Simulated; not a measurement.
# Carriers in MnHO2, part 3 of 4

How do electrons and holes move in MnHO2? Find the band edges, their curvature and the transport coefficients against doping.

DFT PBEsol+U, scalar-relativistic, plane waves, PAW.

So far, gap on the ground-state mesh (eV): step 2 (a first look on a coarse mesh) 0.765; step 3 (relaxing the structure) 0.754.

### Step 4. Tighter thresholds

The runs that follow take small differences, which need a base closer to rest than an ordinary relaxation gives.

input.yaml reads:

```yaml
crystal:
  lattice:
    - [2.8510115917, -1.4532423986, 0.0195406193]
    - [2.8510115917, 1.4532423986, 0.0195406193]
    - [-1.4107563356, 0.0, 4.4561576482]
  atoms:
    - { symbol: Mn, position: [0.02271675, 0.02271675, 0.980573206], spin: 3.71 }
    - { symbol: H, position: [0.5185432828, 0.5185432828, 0.4585252578] }
    - { symbol: O, position: [0.4415122173, 0.4415122173, 0.2143356077] }
    - { symbol: O, position: [0.6101777499, 0.6101777499, 0.7617799284] }
kpoints:
  mp_grid: { grid: [10, 10, 6] }
hamiltonian:
  xc: pbesol
  hubbard: { sites: [{ species: Mn, l: d, u_eff: 3.9 }] }
scf:
  occupations: { method: gaussian, width: 0.02 }
output:
  forces: true
  stress: true
  eigenvalues: true
  populations: true
  write_density: true
  write_potential: true
  elf: true
  volumetric_format: npy
magnetization:
  spin_polarized: true
relax:
  adjacent_minimum: "off"
  f_tol: 0.001
  max_steps: 60
  cell: { stress_tol: 0.01 }
```

On the command line:

```console
$ dft run input.yaml --threads 2 --pin off --max-ram 5120MiB --backend cpu --events-out ev --progress --plain --runs-dir out
```

Numbers of over 12 decimals in the logs are rounded to 6 here.

Output:

```text
[...]
Crystal: 4 atoms, lattice volume = 37.006 Å³
Basis set: ecut = 420 eV, 737 PW (Γ), exchange–correlation on 48×48×64 points (8 copies of the dense FFT grid, shifted against one another)
Bands: 20, of which v1, the nominal top of the filled ones, is band 14 counted from 1 (13 counted from 0)
Symmetry: 2 space group operations
[...]
k-points: 172 of 600 (time reversal used)
[...]
Starting moments: Σ|m| = 3.71 μB on 1 of 4 sites
[...]
SCF iter   1: F=—  HF=-5007.980631 eV  |F-HF|=—  |Δ(HF+E_count)|=         —  Δρ=1.47e-1 (↑1.47e-1 ↓1.15e-1)  dr2=2.72e1  dr2_m=2.57e-1  M=3.702 μB ∫|m|=3.744 μB  β_m=1.00  ethr=3.10e-3  ⟨swp⟩=5.1  Hψ=28195  notcnv=0
[...]
SCF iter  13: F=-5005.019367 eV  HF=-5005.019367 eV  |F-HF|=1.41e-8  |Δ(HF+E_count)|=   2.36e-8  Δρ=1.21e-5 (↑1.16e-5 ↓1.21e-5)  dr2=9.05e-9  dr2_m=4.46e-8  M=4.000 μB ∫|m|=4.190 μB  ethr=3.57e-10  ⟨swp⟩=9.3  Hψ=47976  notcnv=0
SCF 1 converged in 13 iterations: F = -5005.019367 eV  dr2 = 9.05e-9
[...]
relax step   1: F+E_penalty+E_count = -5005.01936672 eV  Δ(F+E_penalty+E_count) = +0.000e0 eV  max|allowed force component| = 3.022e-3 eV/Å  Δτ_max = 0.0000 Å  P = +0.001 GPa  Ω = 37.006 Å³  (13 SCF iters, dr2 threshold 1.00e-7 eV, accepted)
Crystal: 4 atoms, lattice volume = 37.005 Å³
[...]
SCF iter   6: F=-5005.019372 eV  HF=-5005.019372 eV  |F-HF|=1.27e-11  |Δ(HF+E_count)|=  5.05e-10  Δρ=9.16e-7 (↑9.16e-7 ↓5.45e-7)  dr2=1.62e-10  dr2_m=1.20e-10  M=4.000 μB ∫|m|=4.190 μB  ethr=4.23e-12  ⟨swp⟩=4.5  Hψ=33194  notcnv=0
SCF 2 converged in 6 iterations: F = -5005.019372 eV  dr2 = 1.62e-10
relax step   2: F+E_penalty+E_count = -5005.01937237 eV  Δ(F+E_penalty+E_count) = -5.649e-6 eV  max|allowed force component| = 1.362e-3 eV/Å  Δτ_max = 0.0001 Å  P = -0.001 GPa  Ω = 37.005 Å³  energy of the carried Pulay correction = +4.774e-6 eV  (6 SCF iters, dr2 threshold 1.26e-9 eV, accepted)
Crystal: 4 atoms, lattice volume = 37.004 Å³
[...]
SCF iter   6: F=-5005.019374 eV  HF=-5005.019374 eV  |F-HF|=1.18e-11  |Δ(HF+E_count)|=  7.19e-11  Δρ=2.75e-7 (↑2.75e-7 ↓2.26e-7)  dr2=6.48e-12  dr2_m=1.72e-11  M=4.000 μB ∫|m|=4.190 μB  ethr=1.00e-12  ⟨swp⟩=3.9  Hψ=31370  notcnv=0
SCF 3 converged in 6 iterations: F = -5005.019374 eV  dr2 = 6.48e-12
relax step   3: F+E_penalty+E_count = -5005.01937367 eV  Δ(F+E_penalty+E_count) = -1.303e-6 eV  max|allowed force component| = 6.142e-4 eV/Å  Δτ_max = 0.0001 Å  P = +0.000 GPa  Ω = 37.004 Å³  energy of the carried Pulay correction = +5.908e-6 eV  (6 SCF iters, dr2 threshold 1.16e-10 eV, accepted)
[...]
relax step   4: F+E_penalty+E_count = -5005.01936589 eV  Δ(F+E_penalty+E_count) = +7.780e-6 eV  max|allowed force component| = 6.385e-4 eV/Å  Δτ_max = 0.0000 Å  P = -0.000 GPa  Ω = 37.004 Å³  stress off target by 4.09e-2 GPa  SCF on the basis re-selected at this cell (its energy is not comparable with the rows above)  (7 SCF iters)
[...]
relax step   5: F+E_penalty+E_count = -5005.01934155 eV  Δ(F+E_penalty+E_count) = +2.435e-5 eV  max|allowed force component| = 1.405e-3 eV/Å  Δτ_max = 0.0003 Å  P = -0.004 GPa  Ω = 37.009 Å³  energy of the carried Pulay correction = -2.691e-5 eV  (6 SCF iters, dr2 threshold 4.18e-9 eV, accepted)
[...]
relax step   6: F+E_penalty+E_count = -5005.01934325 eV  Δ(F+E_penalty+E_count) = -1.707e-6 eV  max|allowed force component| = 6.897e-4 eV/Å  Δτ_max = 0.0002 Å  P = +0.002 GPa  Ω = 37.009 Å³  energy of the carried Pulay correction = -2.555e-5 eV  (7 SCF iters, dr2 threshold 1.23e-10 eV, accepted)
[...]
SCF iter   6: F=-5005.019365 eV  HF=-5005.019365 eV  |F-HF|=9.09e-13  |Δ(HF+E_count)|=  3.64e-12  Δρ=3.86e-8 (↑3.86e-8 ↓3.17e-8)  dr2=2.41e-13  dr2_m=2.61e-13  M=4.000 μB ∫|m|=4.190 μB  ethr=1.00e-12  ⟨swp⟩=4.0  Hψ=27186  notcnv=0
SCF 7 converged in 6 iterations: F = -5005.019365 eV  dr2 = 2.41e-13
relax step   7: F+E_penalty+E_count = -5005.01936497 eV  Δ(F+E_penalty+E_count) = -2.171e-5 eV  max|allowed force component| = 6.968e-4 eV/Å  Δτ_max = 0.0000 Å  P = +0.003 GPa  Ω = 37.009 Å³  stress off target by 5.49e-3 GPa  SCF on the basis re-selected at this cell (its energy is not comparable with the rows above)  (6 SCF iters)
[...]
SCF converged after 6 iterations
Magnetization: 4.0000 μB (16.0000 up, 12.0000 down)
Absolute magnetization: 4.1980 μB (∫|ρ↑−ρ↓|, with the PAW one-centre terms)
[...]
Per-site moments (μB) at R_I (Å): [(3.375379, 0.794226), (0.00612387, 0.451787), (-0.000839582, 0.451787), (-0.012103, 0.560270)]
Free energy (F): -5005.019365 eV
[...]
Internal energy: -5005.019365 eV  (E = F + TS)
E sigma→0 (E₀):  -5005.019365 eV
Fermi energy:    8.307541 eV
[...]
--- Forces (eV/Å), atoms counted from 1 ---
  atom   1  Mn     0.00007923     0.00000000     0.00028778
  atom   2  H      0.00043809     0.00000000     0.00022011
  atom   3  O     -0.00069676     0.00000000    -0.00013824
  atom   4  O      0.00017944     0.00000000    -0.00036975
  max |Σ_I F_I| component: 9.71e-8 eV/Å
--- Stress (GPa, compression-positive) ---
        0.003845       0.000000       0.002636
        0.000000       0.003470       0.000000
        0.002636       0.000000       0.001251
  P = ⅓ Tr σ = 0.0029 GPa (0.029 kbar)
--- Band table (eV; the first three rows and the last of 344) ---
  k-point 0 ↑: bands = [... 10 lower, 3.4334, 3.9299, 5.5799, 5.6410, 6.1370, 7.9295, 9.9259, 11.8640, ... 2 higher]
  k-point 1 ↑: bands = [... 10 lower, 3.4286, 3.6926, 5.6635, 5.7210, 5.9624, 7.8675, 9.8637, 12.2846, ... 2 higher]
  k-point 2 ↑: bands = [... 10 lower, 3.3255, 3.4206, 5.7313, 5.8336, 5.9364, 7.7204, 9.7328, 13.0373, ... 2 higher]
  k-point 171 ↓: bands = [... 10 lower, 5.1311, 5.2454, 10.5689, 11.4720, 11.6132, 12.1243, 12.1632, 16.4342, ... 2 higher]
Occupation matrices written to <dir>
--- Relaxed structure (5 steps of the walk, 5 accepted, 2 SCFs on fresh bases) ---
[...]
cell:  # Å, volume = 37.0087 Å³
    - [2.851620, -1.453184, 0.020470]
    - [2.851620, 1.453184, 0.020470]
    - [-1.409599, -1.7476717306166878e-19, 4.455300]
  atoms:
    - { symbol: Mn, position: [0.022709, 0.022709, 0.980538] }
    - { symbol: H, position: [0.518495, 0.518495, 0.458539] }
    - { symbol: O, position: [0.441461, 0.441461, 0.214347] }
    - { symbol: O, position: [0.610285, 0.610285, 0.761790] }
--- Löwdin populations: 4 sites ---
  site symbol       q [e]    m [muB]
     0     Mn     13.5667     3.9463
     1      H      0.6441     0.0079
     2      O      6.8068     0.0156
     3      O      6.8273     0.0027
  spilling = 0.005540 (of n_electrons = 28.000000)
```

The job ended after 2.2 min (2 threads of Intel Xeon Platinum 8259CL at 2.50GHz (Skylake/Cascade Lake), shared host; peak memory 0.64 GiB).

Little changed from the start: no atom moved by 0.005 Å and no cell edge by 0.1 %.

Numbers from this step:

```
site moments                        : 3.375, 0.006124, -8.40e-4, -0.01210 μB
pressure                            : 0.002855 GPa
volume per atom                     : 9.252 Å³
gap by spin                         : 0.7568, 4.193 eV
gap on the ground-state mesh        : 0.7568 eV
direct gap on the ground-state mesh : 1.395 eV
```

Spin density in the ac plane of the conventional cell at fractional y = 0.500, with atoms of Mn and H and O within 0.2 Å of it.

Ten even steps from '0' (-0.1 e/Å³) to '9' (6.7 e/Å³), each cell a mean:
```
0000003631000000
0000001100000000
0000000000000000
0000000000000000
0000000000000000
0000000000000000
0000000000000000
0000000000000000
0000000000000000
0000000000000000
0000000010000000
0000001452000000
0000003982000000
```
Columns run along a (5.7 Å), rows up along c (4.7 Å), edges of the conventional cell, whose origin can differ from the input's. Atoms in or near the plane, at fractional coordinates: Mn at (0.48, 0.02), H at (0.98, 0.54), O at (0.06, 0.79), O at (0.89, 0.24).

ELF in the ac plane of the conventional cell at fractional y = 0.500, with atoms of Mn and H and O within 0.2 Å of it. It is the smooth field of the valence electrons, not physical close to the nuclei.

Ten even steps from '0' (0.01) to '9' (0.86), each cell a mean:
```
6885137874101113
8798224531000037
6598311110000268
7786200000000268
9863000000000269
9520000000000159
5200000000000247
7410000000013688
8510000000037989
8510000111149847
6200001353149868
3100014886237886
1332137996214542
```
Columns run along a (5.7 Å), rows up along c (4.7 Å), edges of the conventional cell, whose origin can differ from the input's. Atoms in or near the plane, at fractional coordinates: Mn at (0.48, 0.02), H at (0.98, 0.54), O at (0.06, 0.79), O at (0.89, 0.24).

Electrostatic potential energy in the ac plane of the conventional cell at fractional y = 0.500, with atoms of Mn and H and O within 0.2 Å of it. With pseudopotentials it is smooth inside the atoms' cores, unlike the true potential.

Values in eV, 13 rows by 16 columns, each cell a mean:
```
  4  -3   2   8   5 -13 -38 -45 -41 -18   4  10  11  10   9   8
-23 -34 -21   5   7  -3 -20 -25 -14   2   9  11  11  11  10   3
-40 -44 -24   6   9   6   2   1   6   9  11  12  12  12  10 -13
-35 -31  -7  10  11  10   9   9  11  12  12  13  13  12  10 -14
-20  -4   9  12  12  12  11  12  12  12  13  13  13  12   9  -5
-32   4  11  12  13  12  12  12  12  13  13  13  13  11   4 -31
 -9   9  12  13  13  13  13  12  12  12  13  13  12  11   3 -21
  7  11  13  13  13  13  13  12  12  12  12  12  12   9   1  -1
  1  12  13  13  13  13  12  11   9   9  10  12   9 -10 -29 -26
 -1  11  12  12  12  11   9   5   1   3   7  10  -1 -31 -45 -34
  6  10  11  11  11   8  -1 -17 -24 -15   1   8  -5 -31 -37 -21
  9   9  10  11   9   0 -24 -42 -44 -32  -6   7   5  -8  -8   4
  8   9  10  10   6 -11 -39 -46 -46 -34  -4   8  10   9   8   8
```
Columns run along a (5.7 Å; values clipped at the 3rd and 97th percentile), rows up along c (4.7 Å), edges of the conventional cell, whose origin can differ from the input's. Atoms in or near the plane, at fractional coordinates: Mn at (0.48, 0.02), H at (0.98, 0.54), O at (0.06, 0.79), O at (0.89, 0.24).

### Step 5. Bands over the whole zone

Transport needs the bands over the whole zone. They are solved at fixed density on 12×12×8 points, with empty bands.

input.yaml reads:

```yaml
crystal:
  lattice:
    - [2.8516198333, -1.453183763, 0.0204700716]
    - [2.8516198333, 1.453183763, 0.0204700716]
    - [-1.4095986891, 0.0, 4.4553000489]
  atoms:
    - { symbol: Mn, position: [0.0227088956, 0.0227088956, 0.9805377429], spin: 3.71 }
    - { symbol: H, position: [0.5184950239, 0.5184950239, 0.4585392114] }
    - { symbol: O, position: [0.4414609605, 0.4414609605, 0.2143472627] }
    - { symbol: O, position: [0.61028512, 0.61028512, 0.7617897829] }
kpoints:
  mp_grid: { grid: [10, 10, 6] }
  band_path:
    path:
      - [[0.0, 0.0, 0.0], [-0.3210984, 0.3210984, 0.0]]
      - [[0.3210984, 0.6789016, 0.0], [0.5, 0.5, 0.0], [0.0, 0.0, 0.0], [0.5, 0.5, -0.5], [0.29551704, 0.70448296, -0.5]]
      - [[-0.29551704, 0.29551704, -0.5], [0.0, 0.0, -0.5], [0.0, 0.0, 0.0]]
      - [[0.0, 0.5, -0.5], [0.0, 0.0, 0.0], [0.0, 0.5, 0.0]]
    npoints: 8
hamiltonian:
  xc: pbesol
  hubbard: { sites: [{ species: Mn, l: d, u_eff: 3.9 }] }
scf:
  occupations: { method: gaussian, width: 0.01 }
  n_extra_bands: 10
output:
  eigenvalues: true
  populations: true
  boltztrap: { nscf_kmesh: [12, 12, 8] }
magnetization:
  spin_polarized: true
checkpoint:
  read: start.run
  write: ck
  compress: false
  write_wavefunctions: false
  write_every: 100000
```

Output:

```text
Warning: checkpoint.read: basis.xc_grid differs: saved 2, current 1 (points along each axis for each point of the dense box; where the key is left out runs that use forces, runs that use the stress, dielectric runs by a finite field, finite-displacement phonons, runs of phonons.displacement_patterns under a GGA or a meta-GGA, phonons by method: dfpt, dielectric runs by the response, runs on support functions, runs on [...]
[...]
Crystal: 4 atoms, lattice volume = 37.009 Å³
Basis set: ecut = 420 eV, 737 PW (Γ)
Bands: 24, of which v1, the nominal top of the filled ones, is band 14 counted from 1 (13 counted from 0)
Symmetry: 2 space group operations
[...]
k-points: 172 of 600 (time reversal used)
[...]
SCF iter   2: F=-5005.019379 eV  HF=-5005.019379 eV  |F-HF|=2.18e-11  |Δ(HF+E_count)|=   1.55e-9  Δρ=1.98e-7 (↑1.98e-7 ↓1.83e-7)  dr2=1.60e-11  dr2_m=3.63e-12  M=4.000 μB ∫|m|=4.190 μB  ethr=1.00e-12  ⟨swp⟩=4.5  Hψ=23931  notcnv=0
SCF 1 converged in 2 iterations: F = -5005.019379 eV  dr2 = 1.60e-11
[...]
NSCF: frozen V_eff on 76 k-points
[...]
SCF converged after 2 iterations
Magnetization: 4.0000 μB (16.0000 up, 12.0000 down)
Absolute magnetization: 4.1980 μB (∫|ρ↑−ρ↓|, with the PAW one-centre terms)
[...]
Per-site moments (μB) at R_I (Å): [(3.375380, 0.794226), (0.00612384, 0.451787), (-0.000839693, 0.451787), (-0.012103, 0.560270)]
Free energy (F): -5005.019379 eV
[...]
Internal energy: -5005.019379 eV  (E = F + TS)
E sigma→0 (E₀):  -5005.019379 eV
Fermi energy:    8.307851 eV
[...]
--- Band table (eV; the first three rows and the last of 344) ---
  k-point 0 ↑: bands = [... 10 lower, 3.4334, 3.9299, 5.5799, 5.6410, 6.1370, 7.9295, 9.9259, 11.8640, ... 6 higher]
  k-point 1 ↑: bands = [... 10 lower, 3.4286, 3.6926, 5.6635, 5.7210, 5.9624, 7.8675, 9.8637, 12.2846, ... 6 higher]
  k-point 2 ↑: bands = [... 10 lower, 3.3255, 3.4206, 5.7313, 5.8336, 5.9364, 7.7204, 9.7328, 13.0374, ... 6 higher]
  k-point 171 ↓: bands = [... 10 lower, 5.1311, 5.2454, 10.5689, 11.4720, 11.6132, 12.1244, 12.1632, 16.4343, ... 6 higher]
Occupation matrices written to <dir>
--- Löwdin populations: 4 sites ---
  site symbol       q [e]    m [muB]
     0     Mn     13.5667     3.9463
     1      H      0.6441     0.0079
     2      O      6.8068     0.0156
     3      O      6.8273     0.0027
  spilling = 0.005540 (of n_electrons = 28.000000)
```

Elapsed: 37 s, on 2 threads; peak memory 0.65 GiB; 72 s of CPU time.

Electronic bands along the path, in eV, zero at the Fermi level of the run; # counts the bands kept:

| point | up #4 | up #5 | up #6 | up #7 | down #4 | down #5 | down #6 | down #7 |
| --- | --- | --- | --- | --- | --- | --- | --- | --- |
| Γ | -2.67 | -2.17 | -0.38 | 1.62 | -2.60 | -2.25 | 2.17 | 2.60 |
| halfway | -2.89 | -1.86 | -1.13 | 0.88 | -3.40 | -2.42 | 2.60 | 2.80 |
| C | -3.65 | -2.64 | -1.71 | 0.88 | -3.61 | -3.38 | 2.69 | 2.86 |
| jump to C2 | -3.65 | -2.64 | -1.71 | 0.88 | -3.61 | -3.38 | 2.69 | 2.86 |
| halfway | -3.62 | -2.74 | -1.93 | 1.12 | -4.08 | -2.95 | 2.41 | 3.12 |
| Y2 | -3.44 | -2.85 | -2.31 | 1.57 | -3.42 | -2.91 | 2.03 | 3.19 |
| halfway | -2.80 | -2.30 | -1.89 | 1.57 | -3.09 | -2.42 | 2.16 | 2.97 |
| Γ | -2.67 | -2.17 | -0.38 | 1.62 | -2.60 | -2.25 | 2.17 | 2.60 |
| halfway | -2.77 | -2.00 | -1.29 | 1.43 | -2.96 | -2.34 | 2.27 | 2.98 |
| M2 | -3.46 | -3.08 | -0.85 | 1.26 | -3.18 | -3.06 | 2.26 | 3.16 |
| halfway | -3.44 | -2.66 | -1.04 | 0.53 | -3.56 | -3.00 | 2.65 | 2.93 |
| D | -3.36 | -2.95 | -1.23 | 0.50 | -3.63 | -2.96 | 2.65 | 2.75 |
| jump to D2 | -3.36 | -2.95 | -1.23 | 0.50 | -3.63 | -2.96 | 2.65 | 2.75 |
| halfway | -2.55 | -2.40 | -1.05 | 0.35 | -3.56 | -2.93 | 2.61 | 2.81 |
| A | -2.39 | -2.28 | -0.67 | 1.36 | -2.42 | -2.17 | 2.36 | 2.65 |
| halfway | -2.54 | -2.43 | -0.51 | 1.49 | -2.59 | -2.35 | 2.29 | 2.64 |
| Γ | -2.67 | -2.17 | -0.38 | 1.62 | -2.60 | -2.25 | 2.17 | 2.60 |
| jump to L2 | -3.67 | -3.03 | -1.32 | 0.74 | -3.60 | -2.97 | 2.20 | 3.00 |
| halfway | -2.66 | -2.00 | -1.12 | 0.66 | -3.12 | -2.57 | 2.31 | 2.84 |
| Γ | -2.67 | -2.17 | -0.38 | 1.62 | -2.60 | -2.25 | 2.17 | 2.60 |
| halfway | -2.57 | -2.11 | -0.99 | 0.92 | -3.12 | -2.35 | 2.39 | 2.79 |
| V2 | -3.54 | -3.30 | -0.85 | 1.02 | -3.50 | -3.24 | 2.31 | 3.04 |

No band crosses the Fermi level on this path.

### Step 6. Locating the extrema

An extremum need not lie on a mesh point. Small steps around each candidate give slope and curvature, and a Newton step moves towards the true extremum.

input.yaml, the sections that differ from step 5:

```yaml
kpoints:
  mp_grid: { grid: [10, 10, 6] }
output:
  eigenvalues: true
  populations: true
  eigenstates:
    kpoints:
      - [0.166666667, -0.166666667, -0.5]
      - [0.206580243, -0.12675309, -0.519729883]
      - [0.146326732, -0.146326732, -0.5]
      - [0.166953182, -0.166380151, -0.437640019]
      - [0.180507321, -0.124061, -0.513951134]
      - [0.209272333, -0.152826012, -0.513951134]
      - [0.195092424, -0.138240909, -0.469855968]
      - [0.19468723, -0.138646103, -0.5580463]
      [... 30 more points cut here ...]
# crystal, hamiltonian, scf, magnetization, checkpoint: as in step 5
```

Output:

```text
[...]
Crystal: 4 atoms, lattice volume = 37.009 Å³
Basis set: ecut = 420 eV, 737 PW (Γ)
Bands: 24, of which v1, the nominal top of the filled ones, is band 14 counted from 1 (13 counted from 0)
Symmetry: 2 space group operations
[...]
k-points: 172 of 600 (time reversal used)
[...]
SCF iter   2: F=-5005.019379 eV  HF=-5005.019379 eV  |F-HF|=2.18e-11  |Δ(HF+E_count)|=   1.55e-9  Δρ=1.98e-7 (↑1.98e-7 ↓1.83e-7)  dr2=1.60e-11  dr2_m=3.63e-12  M=4.000 μB ∫|m|=4.190 μB  ethr=1.00e-12  ⟨swp⟩=4.5  Hψ=23931  notcnv=0
SCF 1 converged in 2 iterations: F = -5005.019379 eV  dr2 = 1.60e-11
[...]
SCF converged after 2 iterations
Magnetization: 4.0000 μB (16.0000 up, 12.0000 down)
Absolute magnetization: 4.1980 μB (∫|ρ↑−ρ↓|, with the PAW one-centre terms)
[...]
Per-site moments (μB) at R_I (Å): [(3.375380, 0.794226), (0.00612384, 0.451787), (-0.000839693, 0.451787), (-0.012103, 0.560270)]
Free energy (F): -5005.019379 eV
[...]
Internal energy: -5005.019379 eV  (E = F + TS)
E sigma→0 (E₀):  -5005.019379 eV
Fermi energy:    8.307851 eV
[...]
--- Band table (eV; the first three rows and the last of 344) ---
  k-point 0 ↑: bands = [... 10 lower, 3.4334, 3.9299, 5.5799, 5.6410, 6.1370, 7.9295, 9.9259, 11.8640, ... 6 higher]
  k-point 1 ↑: bands = [... 10 lower, 3.4286, 3.6926, 5.6635, 5.7210, 5.9624, 7.8675, 9.8637, 12.2846, ... 6 higher]
  k-point 2 ↑: bands = [... 10 lower, 3.3255, 3.4206, 5.7313, 5.8336, 5.9364, 7.7204, 9.7328, 13.0374, ... 6 higher]
  k-point 171 ↓: bands = [... 10 lower, 5.1311, 5.2454, 10.5689, 11.4720, 11.6132, 12.1244, 12.1632, 16.4343, ... 6 higher]
Occupation matrices written to <dir>
--- Löwdin populations: 4 sites ---
  site symbol       q [e]    m [muB]
     0     Mn     13.5667     3.9463
     1      H      0.6441     0.0079
     2      O      6.8068     0.0156
     3      O      6.8273     0.0027
  spilling = 0.005540 (of n_electrons = 28.000000)
```

Run time: 14 s. Hardware: 2 threads; peak memory 0.65 GiB.

The cell carries a net spin moment of 4.00 μB and an absolute one of 4.20 μB.

(Part 3 of 4 ends here.)

[Launcher and loader lines and one remark on files are left out of these logs.]

[Logs are printed without paths, hosts, clocks, repeated set-up lines and the standing remarks that a program may print on its own settings, such as how far it seeks lower states.]

[Hosts, paths, dates, database ids (printed as entryN), source tags and the programs' standing remarks are cut or masked in the printed files.]
